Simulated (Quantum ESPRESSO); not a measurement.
**Angle-resolved view of monolayer SnO**

How far below the vacuum do the levels of monolayer SnO lie, and where along the normal do they sit?

Method: DFT, PBEsol, plane waves, ultrasoft GBRV pseudopotentials, scalar-relativistic, in the first sound run; inputs show where later runs differ, in Quantum ESPRESSO 7.5.

## Step 1: Set-up

The cell holds 4 atoms: 2 Sn and 2 O. Its edges and angles: a = 3.799 Å, b = 3.799 Å, c = 17.736 Å, α = 90.0°, β = 90.0°, γ = 82.3°. It derives from SnO. How the cell was made: sheets cut from a layered crystal; 1 sheet. Regions: L1, 1 atom (1 Sn); L2, 2 atoms (2 O); L3, 1 atom (1 Sn). Vacuum lies along c.

As a file:

```cif
data_structure
_symmetry_space_group_name_H-M 'P 1'
_symmetry_Int_Tables_number 1
_cell_length_a 3.7986
_cell_length_b 3.7986
_cell_length_c 17.7355
_cell_angle_alpha 90.000
_cell_angle_beta 90.000
_cell_angle_gamma 82.315
_cell_volume 253.62
loop_
_atom_site_label
_atom_site_type_symbol
_atom_site_fract_x
_atom_site_fract_y
_atom_site_fract_z
_atom_site_occupancy
Sn1 Sn 0.00000 0.00000 0.57712 1
O2 O 0.93000 0.57000 0.50188 1
O3 O 0.57000 0.93000 0.50188 1
Sn4 Sn 0.55900 0.55900 0.42288 1
```

## Step 2: Relaxation

The cut or typed positions aren't at rest, and spectra shift with geometry, so the relaxation comes first. A dispersion term is on.

Contents of relax.in:

```
&control
  calculation = 'relax'
  prefix = 'pes'
  outdir = './tmp'
  pseudo_dir = './pp'
  tprnfor = .true.
  nstep = 45
  forc_conv_thr = 0.00117
/
&system
  ibrav = 0
  nat = 4
  ntyp = 2
  ecutwfc = 40.0
  ecutrho = 200.0
  occupations = 'smearing'
  nbnd = 28
  smearing = 'fd'
  degauss = 0.00147
  vdw_corr = 'dft-d3'
  dftd3_version = 4
/
&electrons
  conv_thr = 2.4e-08
  mixing_beta = 0.3
  electron_maxstep = 120
  mixing_mode = 'local-TF'
/
&ions
/
ATOMIC_SPECIES
Sn 118.7100 sn_pbesol_v1.4.uspp.F.UPF
O 15.9990 o_pbesol_v1.2.uspp.F.UPF
CELL_PARAMETERS angstrom
 3.798631332 -0.000000000 0.000000000
 0.507972433 3.764513781 0.000000000
 0.000000000 0.000000000 17.735520000
ATOMIC_POSITIONS crystal
Sn 0.000000000 0.000000000 0.577119814
O 0.930000000 0.570000000 0.501880971
O 0.570000000 0.930000000 0.501880971
Sn 0.559000000 0.559000000 0.422880186
K_POINTS automatic
6 6 1 0 0 0
```

Command:

```sh
$ OMP_NUM_THREADS=1 mpirun -n 4 pw.x -nk 4 -in relax.in > relax.out
```

The log of the run:

```text
Program PWSCF v.7.5 starts

     This program is part of the open-source Quantum ESPRESSO suite
     for quantum simulation of materials; please cite
         "P. Giannozzi et al., J. Phys.:Condens. Matter 21 395502 (2009);
         "P. Giannozzi et al., J. Phys.:Condens. Matter 29 465901 (2017);
         "P. Giannozzi et al., J. Chem. Phys. 152 154105 (2020);
          URL
     in publications or presentations arising from this work. More details at

     Parallel version (MPI & OpenMP), running on       4 processor cores
     Number of MPI processes:                 4
     Threads/MPI process:                     1

     MPI processes distributed on     1 nodes
     63220 MiB available memory on the printing compute node when the environment starts

     Current dimensions of program PWSCF are:
     Max number of different atomic species (ntypx) = 10
     Max number of k-points (npk) =  40000
     Max angular momentum in pseudopotentials (lmaxx) =  4

     K-points division:     npool     =       4
     Subspace diagonalization in iterative solution of the eigenvalue problem:
     a serial algorithm will be used

     G-vector sticks info
     --------------------
     sticks:   dense  smooth     PW     G-vecs:    dense   smooth      PW
     Sum         817     651    189                81699    58509    9477

     Using Slab Decomposition

     bravais-lattice index     =            0
     lattice parameter (alat)  =       7.1784  a.u.
     unit-cell volume          =    1711.4987 (a.u.)^3
     number of atoms/cell      =            4
     number of atomic types    =            2
     number of electrons       =        40.00
     number of Kohn-Sham states=           28
     kinetic-energy cutoff     =      40.0000  Ry
     charge density cutoff     =     200.0000  Ry
     scf convergence threshold =      2.4E-08
     mixing beta               =       0.3000
     number of iterations used =            8  local-TF  mixing
     energy convergence thresh.=      1.0E-04
     force convergence thresh. =      1.2E-03
     Exchange-correlation= SLA  PW   PSX  PSC
                           (   1   4  10   8   0   0   0)
     nstep                     =           45

     celldm(1)=   7.178373  celldm(2)=   0.000000  celldm(3)=   0.000000
     celldm(4)=   0.000000  celldm(5)=   0.000000  celldm(6)=   0.000000

     crystal axes: (cart. coord. in units of alat)
               a(1) = (   1.000000  -0.000000   0.000000 )
               a(2) = (   0.133725   0.991018   0.000000 )
               a(3) = (   0.000000   0.000000   4.668924 )

     reciprocal axes: (cart. coord. in units 2 pi/alat)
               b(1) = (  1.000000 -0.134937  0.000000 )
               b(2) = (  0.000000  1.009063 -0.000000 )
               b(3) = ( -0.000000  0.000000  0.214182 )

     PseudoPot. # 1 for Sn read from file:
     ./pp/sn_pbesol_v1.4.uspp.F.UPF
     Pseudo is Ultrasoft + core correction, Zval = 14.0
     Generated by new atomic code, or converted to UPF format
     Using radial grid of  891 points,  6 beta functions with:
                l(1) =   0
                l(2) =   0
                l(3) =   1
                l(4) =   1
                l(5) =   2
                l(6) =   2
     Q(r) pseudized with  8 coefficients,  rinner =    1.350   1.350   1.350
                                                       1.350   1.350

     PseudoPot. # 2 for O  read from file:
     ./pp/o_pbesol_v1.2.uspp.F.UPF
     Pseudo is Ultrasoft + core correction, Zval =  6.0
     Generated by new atomic code, or converted to UPF format
     Using radial grid of  737 points,  5 beta functions with:
                l(1) =   0
                l(2) =   0
                l(3) =   1
                l(4) =   1
                l(5) =   2
     Q(r) pseudized with  8 coefficients,  rinner =    0.900   0.900   0.900
                                                       0.900   0.900

     atomic species   valence    mass     pseudopotential
     Sn               14.00   118.71000     Sn( 1.00)
     O                 6.00    15.99900     O ( 1.00)

     No symmetry found

   Cartesian axes

     site n.     atom                  positions (alat units)
         1        Sn     tau(   1) = (   0.0000000   0.0000000   2.6945284  )
         2        O      tau(   2) = (   1.0062233   0.5648805   2.3432440  )
         3        O      tau(   3) = (   0.6943644   0.9216472   2.3432440  )
         4        Sn     tau(   4) = (   0.6337523   0.5539793   1.9743953  )

     --------------------------------------------
     DFT-D3 Dispersion Correction (3-body terms):
     --------------------------------------------
       Reference C6 values for interpolation:

         atom   Coordination number   C6
         O          0.000            31.01
         O          0.993            25.63
         O          1.989            20.74
         Sn         0.000          1255.14
         Sn         0.951          1084.09
         Sn         1.950          1010.83
         Sn         2.926           818.29
         Sn         3.912           672.20

       Values used:

         atom   Coordination number  R0_AB[au]  C6      C8
         Sn         3.993            3.957    673.66  84551.38
         O          2.879            2.345     20.74    418.58
         O          2.879            2.345     20.74    418.58
         Sn         3.498            3.957    721.12  90508.14

         Molecular C6 ( Ry / a.u.^6 ) =      3762.50

     number of k points=    20  Fermi-Dirac smearing, width (Ry)=  0.0015
                       cart. coord. in units 2pi/alat
        k(    1) = (   0.0000000   0.0000000   0.0000000), wk =   0.0555556
        k(    2) = (   0.0000000   0.1681772   0.0000000), wk =   0.1111111
        k(    3) = (   0.0000000   0.3363543   0.0000000), wk =   0.1111111
        k(    4) = (   0.0000000  -0.5045315   0.0000000), wk =   0.0555556
        k(    5) = (   0.1666667  -0.0224895   0.0000000), wk =   0.1111111
        k(    6) = (   0.1666667   0.1456876   0.0000000), wk =   0.1111111
        k(    7) = (   0.1666667   0.3138648   0.0000000), wk =   0.1111111
        k(    8) = (   0.1666667  -0.5270210   0.0000000), wk =   0.1111111
        k(    9) = (   0.1666667  -0.3588438   0.0000000), wk =   0.1111111
        k(   10) = (   0.1666667  -0.1906667   0.0000000), wk =   0.1111111
        k(   11) = (   0.3333333  -0.0449790   0.0000000), wk =   0.1111111
        k(   12) = (   0.3333333   0.1231981   0.0000000), wk =   0.1111111
        k(   13) = (   0.3333333   0.2913753   0.0000000), wk =   0.1111111
[...]
Sn               0.5246924123        0.5246924059        0.4358406039

     XML data file
     NEW-OLD atomic charge density approx. for the potential

[...]
per-process dynamical memory:   102.3 Mb

     Self-consistent Calculation

[...]
End of self-consistent calculation

[...]
k = 0.1667 0.1457 0.0000 (  7325 PWs)   bands (ev):

[...]
k = 0.1667 0.3139 0.0000 (  7332 PWs)   bands (ev):

[...]
k = 0.1667-0.3588 0.0000 (  7287 PWs)   bands (ev):

[...]
k = 0.1667-0.1907 0.0000 (  7295 PWs)   bands (ev):

[...]
k = 0.3333-0.0450 0.0000 (  7322 PWs)   bands (ev):

[...]
k = 0.3333 0.1232 0.0000 (  7332 PWs)   bands (ev):

[...]
k = 0.3333 0.2914 0.0000 (  7291 PWs)   bands (ev):

[...]
k = 0.3333-0.5495 0.0000 (  7328 PWs)   bands (ev):

[...]
k = 0.3333-0.3813 0.0000 (  7296 PWs)   bands (ev):

[...]
k = 0.3333-0.2132 0.0000 (  7287 PWs)   bands (ev):

[...]
k =-0.5000 0.0675 0.0000 (  7308 PWs)   bands (ev):

[...]
k =-0.5000 0.2356 0.0000 (  7307 PWs)   bands (ev):

[...]
4.7479   5.0482   6.2689   6.4589

          k =-0.5000 0.4038 0.0000 (  7328 PWs)   bands (ev):

[...]
5.2676   5.4757   6.0160   6.1557

          k =-0.5000-0.4371 0.0000 (  7304 PWs)   bands (ev):

[...]
4.8364   5.1475   5.8475   6.0898

     the Fermi energy is    -0.5452 ev

!    total energy              =    -382.35243936 Ry
[...]
smearing contrib. (-TS)   =       0.00000000 Ry
     internal energy E=F+TS    =    -382.35243936 Ry

     The total energy is F=E-TS. E is the sum of the following terms:
     one-electron contribution =   -1512.13115376 Ry
     hartree contribution      =     769.91179036 Ry
     xc contribution           =     -99.56491132 Ry
     ewald contribution        =     459.46418075 Ry
     DFT-D3 Dispersion         =      -0.03234538 Ry

     convergence has been achieved in   9 iterations

[...]
Forces acting on atoms (cartesian axes, Ry/au):

     atom    1 type  1   force =     0.00468095    0.00409156    0.00513694
     atom    2 type  2   force =     0.00621771   -0.00298552    0.00590243
     atom    3 type  2   force =    -0.00212743    0.00656142    0.00590276
     atom    4 type  1   force =    -0.00877123   -0.00766746   -0.01694213

     Total force =     0.025547     Total SCF correction =     0.000237
     Energy error            =      1.0E-03 Ry
     Gradient error          =      1.7E-02 Ry/Bohr

     number of scf cycles    =   8
     number of bfgs steps    =   7

     energy             old  =    -382.3514010222 Ry
     energy             new  =    -382.3524393607 Ry

     CASE: energy            _new < energy            _old

     new trust radius        =       0.0609707891 bohr
     new conv_thr            =       0.0000000025 Ry

ATOMIC_POSITIONS (crystal)
Sn               0.0091746949        0.0091747623        0.5667709212
O                1.0142971574        0.5162144523        0.5008491691
O                0.5162144825        1.0142971613        0.5008490989
Sn               0.5193136651        0.5193136242        0.4352927528

     XML data file
     NEW-OLD atomic charge density approx. for the potential

[...]
per-process dynamical memory:   102.3 Mb

     Self-consistent Calculation

[...]
total energy              =    -382.35323301 Ry
     estimated scf accuracy    <       0.00001201 Ry

     iteration #  4     ecut=    40.00 Ry     beta= 0.30
     Davidson diagonalization with overlap
     ethr =  3.00E-08,  avg # of iterations =  2.0

     negative rho (up, down):  3.126E-04 0.000E+00

     total cpu time spent up to now is      207.3 secs

     total energy              =    -382.35323526 Ry
     estimated scf accuracy    <       0.00000269 Ry

     iteration #  5     ecut=    40.00 Ry     beta= 0.30
     Davidson diagonalization with overlap
     ethr =  6.72E-09,  avg # of iterations =  2.1

     negative rho (up, down):  2.913E-04 0.000E+00

     total cpu time spent up to now is      208.9 secs

     total energy              =    -382.35323531 Ry
     estimated scf accuracy    <       0.00000174 Ry

     iteration #  6     ecut=    40.00 Ry     beta= 0.30
     Davidson diagonalization with overlap
     ethr =  4.34E-09,  avg # of iterations =  2.0

     negative rho (up, down):  2.810E-04 0.000E+00

     total cpu time spent up to now is      210.5 secs

     total energy              =    -382.35323554 Ry
     estimated scf accuracy    <       0.00000040 Ry

     iteration #  7     ecut=    40.00 Ry     beta= 0.30
     Davidson diagonalization with overlap
     ethr =  1.01E-09,  avg # of iterations =  2.2

     negative rho (up, down):  2.499E-04 0.000E+00

     total cpu time spent up to now is      212.2 secs

     total energy              =    -382.35323561 Ry
     estimated scf accuracy    <       0.00000023 Ry

     iteration #  8     ecut=    40.00 Ry     beta= 0.30
     Davidson diagonalization with overlap
     ethr =  5.86E-10,  avg # of iterations =  2.0

     negative rho (up, down):  2.397E-04 0.000E+00

     total cpu time spent up to now is      213.8 secs

     total energy              =    -382.35323572 Ry
     estimated scf accuracy    <       0.00000002 Ry

     iteration #  9     ecut=    40.00 Ry     beta= 0.30
     Davidson diagonalization with overlap
     ethr =  5.47E-11,  avg # of iterations =  4.0

     negative rho (up, down):  2.328E-04 0.000E+00

     total cpu time spent up to now is      215.7 secs

     total energy              =    -382.35323576 Ry
     estimated scf accuracy    <       0.00000001 Ry

     iteration # 10     ecut=    40.00 Ry     beta= 0.30
     Davidson diagonalization with overlap
     ethr =  2.81E-11,  avg # of iterations =  2.0

     negative rho (up, down):  2.259E-04 0.000E+00

     total cpu time spent up to now is      217.3 secs

     total energy              =    -382.35323578 Ry
     estimated scf accuracy    <          2.6E-09 Ry

     iteration # 11     ecut=    40.00 Ry     beta= 0.30
     Davidson diagonalization with overlap
     ethr =  6.44E-12,  avg # of iterations =  2.2

     negative rho (up, down):  2.244E-04 0.000E+00

     total cpu time spent up to now is      218.7 secs

     End of self-consistent calculation

          k = 0.0000 0.0000 0.0000 (  7313 PWs)   bands (ev):

[...]
3.8731   4.5244   4.8804   5.7342

          k = 0.0000 0.1682 0.0000 (  7316 PWs)   bands (ev):

[...]
4.1770   4.4974   4.5751   5.2598

          k = 0.0000 0.3364 0.0000 (  7322 PWs)   bands (ev):

[...]
4.8111   5.0162   5.0782   5.9945

          k = 0.0000-0.5045 0.0000 (  7308 PWs)   bands (ev):

   -22.0441 -22.0302 -21.7258 -21.7207 -21.6930 -21.6814 -21.6373 -21.6157
   -21.5996 -21.5808 -18.8788 -18.7744  -7.8391  -7.6993  -5.5057  -5.4855
    -4.8947  -4.8162  -2.1064  -2.0518   1.5557   1.6053   4.2151   4.2830
     5.5181   5.5920   6.1157   6.1383

          k = 0.1667-0.0225 0.0000 (  7316 PWs)   bands (ev):

   -22.1251 -21.7701 -21.7481 -21.7111 -21.6949 -21.6770 -21.6548 -21.6223
   -21.6119 -21.5981 -20.1329 -17.7098  -8.5798  -6.4389  -6.2429  -5.8128
    -4.0489  -3.9116  -2.6142  -1.5740   1.9855   2.1208   2.9874   3.9113
     4.1770   4.4974   4.5751   5.2598

          k = 0.1667 0.1457 0.0000 (  7325 PWs)   bands (ev):

   -22.1067 -21.8450 -21.7510 -21.7156 -21.7026 -21.6726 -21.6383 -21.6139
   -21.6126 -21.5943 -19.9638 -17.7528  -8.5541  -6.8009  -6.7324  -5.6595
    -4.1465  -3.6879  -2.1979  -1.6356   2.4475   2.5
```

Wall time 5.4 min (4 MPI ranks of Arm Neoverse V2, shared host); 22 min of CPU time.

Relaxation path:

```tsv
step	energy less that of the first step (eV)	largest force (eV/Å)
1	0.0000	9.0425
2	-2.3633	3.3396
3	-3.2245	2.0480
4	-3.3968	1.0769
5	-3.4364	0.6847
6	-3.4711	0.6168
7	-3.4960	0.6831
8	-3.5101	0.5286
9	-3.5210	0.2250
10	-3.5250	0.1347
11	-3.5260	0.0901
12	-3.5263	0.0666
13	-3.5267	0.0510
14	-3.5270	0.0374
15	-3.5271	0.0232
```

The atoms that moved most (Å):

```tsv
atom	dx	dy	dz	length
O2	0.294	-0.209	-0.017	0.361
O3	-0.167	0.319	-0.017	0.361
Sn4	-0.190	-0.166	0.211	0.330
Sn1	0.064	0.056	-0.177	0.196
```

The relaxed structure:

```xyz
4
Lattice="3.7986 0.0000 0.0000 0.5080 3.7645 0.0000 0.0000 0.0000 17.7355" Properties=species:S:1:pos:R:3
Sn    0.0635    0.0555   10.0584
O     4.1165    1.9372    8.8840
O     2.4703    3.8204    8.8840
Sn    2.2170    1.9379    7.7114
```

Numbers from this step:

| Property | Result |
| --- | --- |
| free energy | -5202.1870 eV |
| Fermi energy | -0.5229 eV |
| gap on the k-mesh | 2.537 eV |

The relaxation ends 882 meV an atom lower, with a largest force of 0.023 eV/Å.

(Continued in part 2 of 6.)

[Logs are printed without paths, hosts, clocks, repeated set-up lines and the standing remarks that a program may print on its own settings, such as how far it seeks lower states.]

[Hosts, paths, dates, database ids (printed as entryN), source tags and the programs' standing remarks are cut or masked in the printed files.]

[Maps of the electrostatic potential energy from the unnamed code leave out the sawtooth potential of an applied field or a dipole correction, so their vacuum need not be flat; work functions include it.]
